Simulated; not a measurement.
## CaS (Oldhamite): optical spectrum from first principles

Wanted: where CaS (Oldhamite) starts to absorb, how strongly, and its refractive index. The cell comes from an older database entry, whose edges can differ from later determinations, mostly by under a per cent.

Method: DFT, PBE, plane-wave PAW, default files, scalar-relativistic, independent-particle optical response without local fields.

This is a report of a sequence of runs, with most program output left out.

The database entry behind the starting cell differs from later determinations by our own check (0.1 to 0.3 % short, probably kX units), so it need not match the best structure at ambient conditions.

## (1) The structure

The structure is cubic, space group Fm-3m (No. 225). Conventional cell: a = 5.686 Å, b = 5.686 Å, c = 5.686 Å, α = 90.00°, β = 90.00°, γ = 90.00°. Nearest to Ca lie 6 S at 2.84 Å. S has 6 Ca at 2.84 Å nearest. Farther neighbours and most contacts between anions are not listed.

Structure file:

```cif
data_structure
_symmetry_space_group_name_H-M 'Fm-3m'
_symmetry_Int_Tables_number 225
_cell_length_a 5.6860
_cell_length_b 5.6860
_cell_length_c 5.6860
_cell_angle_alpha 90.000
_cell_angle_beta 90.000
_cell_angle_gamma 90.000
_cell_volume 183.83
loop_
_atom_site_label
_atom_site_type_symbol
_atom_site_symmetry_multiplicity
_atom_site_Wyckoff_symbol
_atom_site_fract_x
_atom_site_fract_y
_atom_site_fract_z
_atom_site_occupancy
Ca1 Ca 4 a 0.00000 0.00000 0.00000 1
S1 S 4 b 0.50000 0.00000 0.00000 1
```

## (2) Ground state and bands

First the ground state: is it a metal or has it a gap?

This step: DFT, PBE, plane-wave PAW, default files, scalar-relativistic, ground state.

input.yaml

```yaml
crystal:
  lattice:
    - [0.0, 2.843, 2.843]
    - [2.843, 0.0, 2.843]
    - [2.843, 2.843, 0.0]
  atoms:
    - { symbol: Ca, position: [0.0, 0.0, 0.0] }
    - { symbol: S, position: [0.5, 0.5, 0.5] }
kpoints:
  mp_grid: { grid: [7, 7, 7] }
  band_path:
    path:
      - [[0.0, 0.0, 0.0], [0.5, 0.0, 0.5], [0.5, 0.25, 0.75], [0.375, 0.375, 0.75], [0.0, 0.0, 0.0], [0.5, 0.5, 0.5], [0.625, 0.25, 0.625], [0.5, 0.25, 0.75], [0.5, 0.5, 0.5], [0.375, 0.375, 0.75]]
      - [[0.625, 0.25, 0.625], [0.5, 0.0, 0.5]]
    npoints: 6
scf:
  occupations: { method: fermi_dirac, width: 0.05 }
  n_extra_bands: 6
hamiltonian:
  xc: pbe
  pseudopotentials: { kind: paw }
output:
  forces: true
  stress: true
  populations: true
  write_bands: true
  write_density: true
  write_potential: true
  elf: true
  volumetric_format: npy
```

On the command line:

```sh
> dft run input.yaml --threads 4 --pin off --max-ram 8192MiB --backend cpu --events-out ev --progress --plain --runs-dir out
```

Wall time 1.1 s (4 threads of Arm Neoverse V2, shared host); peak memory 0.29 GiB.

Read-outs, printed or worked out from the files:

| Item | Value |
| --- | --- |
| free energy | -2723.2604 eV |
| Fermi energy | 7.211 eV |
| gap by band count | 2.418 eV |
| electrons | 16 |
| symmetry operations | 48 |
| pressure | 0.7969 GPa |
| gap on the k-mesh | 2.418 eV |
| volume | 45.96 Å³ |
| gap on the path | 2.351 eV |
| least direct gap on the path | 3.161 eV |

There is a gap, 2.35 eV on the path, so no carriers' term is needed. The cell is left with a pressure of 0.8 GPa, as it stands unrelaxed at this level.

Electronic bands along the path, in eV, zero at the Fermi level; v1 is the highest filled band, c1 the lowest empty one:

```tsv
point	v4	v3	v2	v1	c1	c2	c3	c4
Γ	-12.53	-1.19	-1.19	-1.19	2.97	2.97	2.97	2.99
halfway	-12.12	-3.16	-1.73	-1.73	1.91	3.96	4.02	4.71
X	-11.90	-3.48	-2.00	-2.00	1.16	4.41	4.85	5.60
halfway	-11.84	-3.36	-2.40	-2.40	1.97	4.64	5.13	5.41
W	-11.78	-2.98	-2.98	-2.75	3.64	3.64	4.81	5.25
halfway	-11.79	-3.17	-3.01	-2.43	2.83	4.50	4.98	5.30
K	-11.80	-3.24	-3.07	-2.22	2.49	5.12	5.24	5.25
halfway	-12.02	-3.30	-2.09	-2.08	3.44	3.77	4.06	4.65
Γ	-12.53	-1.19	-1.19	-1.19	2.97	2.97	2.97	2.99
halfway	-12.14	-3.02	-1.86	-1.86	3.10	3.78	3.78	4.99
L	-11.71	-4.30	-2.35	-2.35	4.03	4.88	5.02	5.02
halfway	-11.74	-3.94	-2.65	-2.32	3.65	4.59	5.01	5.62
U	-11.80	-3.24	-3.07	-2.22	2.49	5.12	5.24	5.25
halfway	-11.79	-3.17	-3.01	-2.43	2.83	4.50	4.98	5.30
W	-11.78	-2.98	-2.98	-2.75	3.64	3.64	4.81	5.25
halfway	-11.75	-3.83	-2.69	-2.36	3.79	4.12	5.26	5.58
L	-11.71	-4.30	-2.35	-2.35	4.03	4.88	5.02	5.02
halfway	-11.74	-3.94	-2.65	-2.32	3.65	4.59	5.01	5.62
K	-11.80	-3.24	-3.07	-2.22	2.49	5.12	5.24	5.25
jump to U	-11.80	-3.24	-3.07	-2.22	2.49	5.12	5.24	5.25
halfway	-11.87	-3.42	-2.38	-2.07	1.57	4.68	5.21	5.49
X	-11.90	-3.48	-2.00	-2.00	1.16	4.41	4.85	5.60
```

Electrostatic potential energy in the ac plane of the conventional cell at fractional y = 0.000, with atoms of Ca and S within 0.2 Å of it. With pseudopotentials it is smooth inside the atoms' cores, unlike the true potential.

Values in eV, 16 rows by 16 columns, each cell a mean:
```
-54 -40 -12   3   7   2 -21 -28 -25 -28  -7   6   6  -3 -26 -51
-31 -18  -3   5   8   7  -5 -21 -24 -13   3   8   7   2 -10 -26
 -4   0   5   8   9   9   7   2   0   4   8  10   9   6   2  -3
  6   7   8   9  10   9   8   7   7   8   9  10  10   9   7   6
  6   7   9  10   9   8   5   3   3   4   7   9  10  10   8   6
-10  -2   6   9   8   5  -3 -12 -15  -7   2   7   9   8   3  -7
-29 -23  -2   7   7   0 -18 -40 -45 -29  -7   4   8   4 -13 -28
-20 -29 -10   6   6  -4 -31 -54 -55 -45 -15   3   7   0 -24 -25
-25 -28  -7   6   6  -3 -26 -51 -54 -40 -12   3   7   2 -21 -28
-24 -13   3   8   7   2 -10 -26 -31 -18  -3   5   8   7  -5 -21
  0   4   8  10   9   6   2  -3  -4   0   5   8   9   9   7   2
  7   8   9  10  10   9   7   6   6   7   8   9  10   9   8   7
  3   4   7   9  10  10   8   6   6   7   9  10   9   8   5   3
-15  -7   2   7   9   8   3  -7 -10  -2   6   9   8   5  -3 -12
-45 -29  -7   4   8   4 -13 -28 -29 -23  -2   7   7   0 -18 -40
-55 -45 -15   3   7   0 -24 -25 -20 -29 -10   6   6  -4 -31 -54
```

ELF in the ac plane of the conventional cell at fractional y = 0.000, with atoms of Ca and S within 0.2 Å of it. It is the smooth field of the valence electrons, not physical close to the nuclei.

Values, 16 rows by 16 columns, each cell a mean:
```
0.82 0.85 0.60 0.16 0.48 0.83 0.79 0.40 0.26 0.66 0.85 0.70 0.23 0.35 0.79 0.83
0.82 0.72 0.34 0.10 0.43 0.78 0.85 0.79 0.77 0.84 0.84 0.65 0.19 0.17 0.58 0.79
0.39 0.25 0.07 0.06 0.29 0.63 0.78 0.83 0.83 0.81 0.73 0.46 0.13 0.05 0.17 0.35
0.23 0.21 0.17 0.10 0.13 0.29 0.43 0.48 0.49 0.46 0.37 0.18 0.09 0.13 0.19 0.23
0.71 0.68 0.57 0.32 0.10 0.06 0.10 0.16 0.18 0.13 0.07 0.06 0.18 0.46 0.65 0.70
0.84 0.85 0.79 0.57 0.17 0.07 0.34 0.60 0.65 0.49 0.19 0.07 0.37 0.73 0.84 0.85
0.55 0.76 0.85 0.68 0.21 0.25 0.72 0.85 0.84 0.81 0.49 0.13 0.46 0.81 0.84 0.66
0.10 0.55 0.84 0.71 0.23 0.39 0.82 0.82 0.78 0.84 0.65 0.18 0.49 0.83 0.77 0.26
0.26 0.66 0.85 0.70 0.23 0.35 0.79 0.83 0.82 0.85 0.60 0.16 0.48 0.83 0.79 0.40
0.77 0.84 0.84 0.65 0.19 0.17 0.58 0.79 0.82 0.72 0.34 0.10 0.43 0.78 0.85 0.79
0.83 0.81 0.73 0.46 0.13 0.05 0.17 0.35 0.39 0.25 0.07 0.06 0.29 0.63 0.78 0.83
0.49 0.46 0.37 0.18 0.09 0.13 0.19 0.23 0.23 0.21 0.17 0.10 0.13 0.29 0.43 0.48
0.18 0.13 0.07 0.06 0.18 0.46 0.65 0.70 0.71 0.68 0.57 0.32 0.10 0.06 0.10 0.16
0.65 0.49 0.19 0.07 0.37 0.73 0.84 0.85 0.84 0.85 0.79 0.57 0.17 0.07 0.34 0.60
0.84 0.81 0.49 0.13 0.46 0.81 0.84 0.66 0.55 0.76 0.85 0.68 0.21 0.25 0.72 0.85
0.78 0.84 0.65 0.18 0.49 0.83 0.77 0.26 0.10 0.55 0.84 0.71 0.23 0.39 0.82 0.82
```

## (3) Spectrum

The spectrum is a sum over vertical transitions between filled and empty bands at the fixed density, so many empty bands are needed.

This step: DFT, PBE, plane-wave PAW, default files, scalar-relativistic, independent-particle optical response without local fields.

input.yaml, the sections that differ from step 2:

```yaml
kpoints:
  mp_grid: { grid: [7, 7, 7] }
scf:
  occupations: { method: fixed }
output:
  optics:
    e_range: [0, 22]
    de: 0.05
    sigma: 0.15
    nscf_kmesh: { grid: [12, 12, 12] }
    bands: { spectra_wanted_up_to: 22 }
# crystal, hamiltonian: as in step 2
```

The job ended after 5.2 s (4 threads; peak memory 0.66 GiB).

Numbers from this step:

```
electronic dielectric constant ε∞, mean over x, y and z (by symmetry where fewer were run)                                                          : 5.461
absorption onset, first axis (α over 10⁴ cm⁻¹, or the direct gap if that lies higher)                                                               : 3.161 eV
main peak of Im epsilon, first axis                                                                                                                 : 6.241 eV
centre of weight of the strongest loss peak in the window                                                                                           : 17.29 eV
photocurrent from vertical transitions in a film 500 nm thick on a perfect mirror (two passes), AM1.5G, no front reflection, all carriers collected : 1.162 mA/cm²
least direct gap on the mesh                                                                                                                        : 3.161 eV
bands summed                                                                                                                                        : 35
spectra valid up to                                                                                                                                 : 28.43 eV
program's estimate of the k-sum error in Im epsilon                                                                                                 : 0.22 %
electrons in the f-sum                                                                                                                              : 12.19
```

Table of Im ε, any direction by photon energy; read off at these points:

```tsv
photon energy (eV)	Im ε, any direction
2.50	0
3.00	0.0673
3.50	2.90
4.00	4.39
4.50	5.65
5.00	6.55
5.50	6.99
6.00	7.59
6.25	8.15
6.50	7.28
7.00	7.28
7.50	7.12
8.00	5.83
8.50	3.68
9.00	3.31
9.50	1.78
10.00	1.35
10.50	1.67
11.00	1.61
11.50	2.32
12.00	2.38
12.50	1.54
13.00	0.951
13.50	0.95
14.00	0.871
14.50	0.838
15.00	0.461
15.50	0.606
16.00	0.454
16.50	0.409
17.00	0.560
17.50	0.162
18.00	0.155
18.50	0.204
19.00	0.138
19.50	0.117
20.00	0.106
20.50	0.0768
21.00	0.0766
21.50	0.0855
22.00	0.0306
```

Re ε, any direction against photon energy:

```tsv
photon energy (eV)	Re ε, any direction
0	5.46
1	5.61
2	6.15
3	8.14
4	8.38
5	6.15
6	3.97
7	1.06
8	-2.23
9	-1.94
10	-0.328
11	0.267
12	-0.573
13	-0.531
14	-0.218
15	-0.0785
16	0.0510
17	-0.0224
18	0.411
19	0.523
20	0.718
21	0.909
22	1.09
```

Values under 1 per cm are given as 1. Table of absorption coefficient, any direction by photon energy:

```tsv
photon energy (eV)	absorption coefficient, any direction (1/cm)
0.00	1
1.00	1
2.00	1
3.00	3588
4.00	3.0e5
5.00	6.0e5
6.00	9.2e5
7.00	1.3e6
8.00	1.7e6
9.00	1.5e6
10.00	9.4e5
11.00	9.2e5
12.00	1.5e6
13.00	1.2e6
14.00	1.1e6
15.00	7.9e5
16.00	7.3e5
17.00	9.3e5
18.00	2.2e5
19.00	1.8e5
20.00	1.3e5
21.00	85422
22.00	32606
```

The reflectivity at normal incidence, any direction has structure finer than the step of the table below, so its rows give means over 0.5 eV, whole bins alone (the curve runs from 0 to 22 eV). Peaks (eV: height): 9.55: 47.7, 12.70: 41.8, 14.70: 32.6, 17.15: 25.3.

Table of reflectivity at normal incidence, any direction by photon energy; means over each step:

photon energy (eV), reflectivity at normal incidence, any direction (%) and a bar:
```
      0.5       16.2 ##########
      1.0       16.5 ###########
      1.5       17.1 ###########
      2.0       18.1 ############
      2.5       19.7 #############
      3.0       23.3 ###############
      3.5       26.5 #################
      4.0       27.4 #################
      4.5       27.8 ##################
      5.0       28.9 ##################
      5.5       29.6 ###################
      6.0       31.5 ####################
      6.5       32.9 #####################
      7.0       33.8 ######################
      7.5       36.5 #######################
      8.0       43.0 ###########################
      8.5       41.9 ###########################
      9.0       42.9 ###########################
      9.5       47.0 ##############################
     10.0       27.6 ##################
     10.5       20.4 #############
     11.0       16.1 ##########
     11.5       21.0 #############
     12.0       28.4 ##################
     12.5       38.7 #########################
     13.0       33.8 ######################
     13.5       26.4 #################
     14.0       23.8 ###############
     14.5       28.3 ##################
     15.0       24.6 ################
     15.5       16.4 ##########
     16.0       17.5 ###########
     16.5        9.5 ######
     17.0       18.7 ############
     17.5       13.8 #########
     18.0        5.1 ###
     18.5        3.3 ##
     19.0        2.7 ##
     19.5        1.4 #
     20.0        0.8 
     20.5        0.4 
     21.0        0.1 
     21.5        0.1
```

The loss function −Im 1/ε at q → 0, any direction has structure finer than the step of the table below, so its rows give means over 1 eV, whole bins alone (the curve runs from 0 to 22 eV). Peaks (eV: height): 15.1: 2.15, 16.1: 2.31, 17.3: 3.96.

Loss function −Im 1/ε at q → 0, any direction against energy loss; means over each step:

energy loss (eV), loss function −Im 1/ε at q → 0, any direction and a bar:
```
        2       0.00 
        3       0.01 
        4       0.05 #
        5       0.08 #
        6       0.11 #
        7       0.14 ##
        8       0.16 ##
        9       0.24 ###
       10       0.55 #######
       11       0.54 #######
       12       0.41 ######
       13       0.74 ##########
       14       1.03 ##############
       15       1.67 ######################
       16       1.97 ##########################
       17       2.23 ##############################
       18       0.98 #############
       19       0.50 #######
       20       0.20 ###
       21       0.10 #
```

From ε follow the optical constants at some laser and lamp lines:

```tsv
wavelength (nm)	n	k	R (%)	1/α
1550	2.36	0.000	16.3	over 1 mm
1064	2.38	0.000	16.7	over 1 mm
450	2.69	0.000	21.0	over 1 mm
405	2.92	0.036	24.0	889 nm
365	3.06	0.397	26.5	73 nm
308	2.99	0.751	27.4	33 nm
193	2.19	1.736	33.6	8.8 nm
```

Rows near the edge hang on the gap, which this functional as a rule makes too small, and phonon-assisted absorption is left out.

Through 1 µm of it, D65 light comes out colourless, dimmed by reflection (x = 0.319, y = 0.338; 68 % transmitted).

The f-sum over the summed bands holds 12.2 of the cell's 16 electrons outside the frozen cores, 8 of which lie in bands more than 12 eV below the Fermi level, whose transitions come at higher energies. Up to 22 eV the strength has a mean oscillator energy of 7.1 eV, close to the main peak.

## (4) Static response with local fields

Perturbation theory gives the static response with local fields and the functional's kernel, and it needs no empty bands.

This step: DFT, PBE, plane-wave PAW, default files, scalar-relativistic, static field response by perturbation theory with local fields.

input.yaml, the sections that differ from step 3:

```yaml
dielectric: {}
# crystal, kpoints, scf, hamiltonian: as in step 3
# output: removed
```

The job ended after 6.3 s (4 threads; peak memory 0.39 GiB; 23 s of CPU time).

Numbers from this step:

```
electronic dielectric constant ε∞, mean over x, y and z (by symmetry where fewer were run) : 5.016
```

ε∞ with local fields:

```
5.02 0.00 0.00
0.00 5.02 0.00
0.00 0.00 5.02
```

Diagonal elements. Born, by row:

```tsv
atom	Z*xx (e)	Z*yy (e)	Z*zz (e)
Ca1	2.362	2.362	2.362
S2	-2.362	-2.362	-2.362
```

Mean Born charges are Ca +2.36 and S -2.36, against formal valences of +2 and -2. The largest lies a little above its ionic value.

## (5) Results

- gap on the path: 2.35 eV
- least direct gap on the path: 3.16 eV
- electronic dielectric constant ε∞, mean over x, y and z (by symmetry where fewer were run) (independent particles): 5.46
- absorption onset, first axis (α over 10⁴ cm⁻¹, or the direct gap if that lies higher): 3.16 eV
- main peak of Im epsilon, first axis: 6.24 eV
- centre of weight of the strongest loss peak in the window, first axis: 17.3 eV
- photocurrent from vertical transitions in a film 500 nm thick on a perfect mirror (two passes), AM1.5G, no front reflection, all carriers collected: 1.16 mA/cm²
- electronic dielectric constant ε∞, mean over x, y and z (by symmetry where fewer were run) (static response with local fields): 5.02

In words: At this level (PBE, independent particles) CaS has ε∞ = 5.46 (5.02 with local fields) and n = 2.36 at 1550 nm; absorption sets in near 3.2 eV, and Im ε peaks at 6.2 eV. The gap is indirect (2.35 eV), so absorption without phonons can begin only at the direct gap of 3.16 eV. Lines 0.15 eV wide carry a tail of absorption under the direct gap, past the threshold already at 3.06 eV. Absorption passes 10⁴ cm⁻¹ from the direct gap on, 3.16 eV, inside the visible range. The strongest loss structure up to 22 eV has its centre of weight at 17.3 eV; a free-electron gas of the 12.2 electrons in the f-sum would put its plasmon at 19.1 eV. The f-sum over the summed bands holds 12.2 of the cell's 16 electrons outside the frozen cores, 8 of which lie in bands more than 12 eV below the Fermi level, whose transitions come at higher energies. Up to 22 eV the strength has a mean oscillator energy of 7.1 eV, close to the main peak. Through 1 µm of it, D65 light comes out colourless, dimmed by reflection (x = 0.319, y = 0.338; 68 % transmitted). With local fields and the functional's kernel the static response is 5.02 against 5.46 for independent particles (-8 %). In the base spectrum excitons and phonon-assisted transitions are missing, and so are local fields; PBE gaps are as a rule too small, which pulls the onset down and ε∞ up. In the base run ε includes the program's bounded estimate of what the bands above those summed add.

[Logs are printed without paths, hosts, clocks, repeated set-up lines and the standing remarks that a program may print on its own settings, such as how far it seeks lower states.]

[Hosts, paths, dates, database ids (printed as entryN), source tags and the programs' standing remarks are cut or masked in the printed files.]
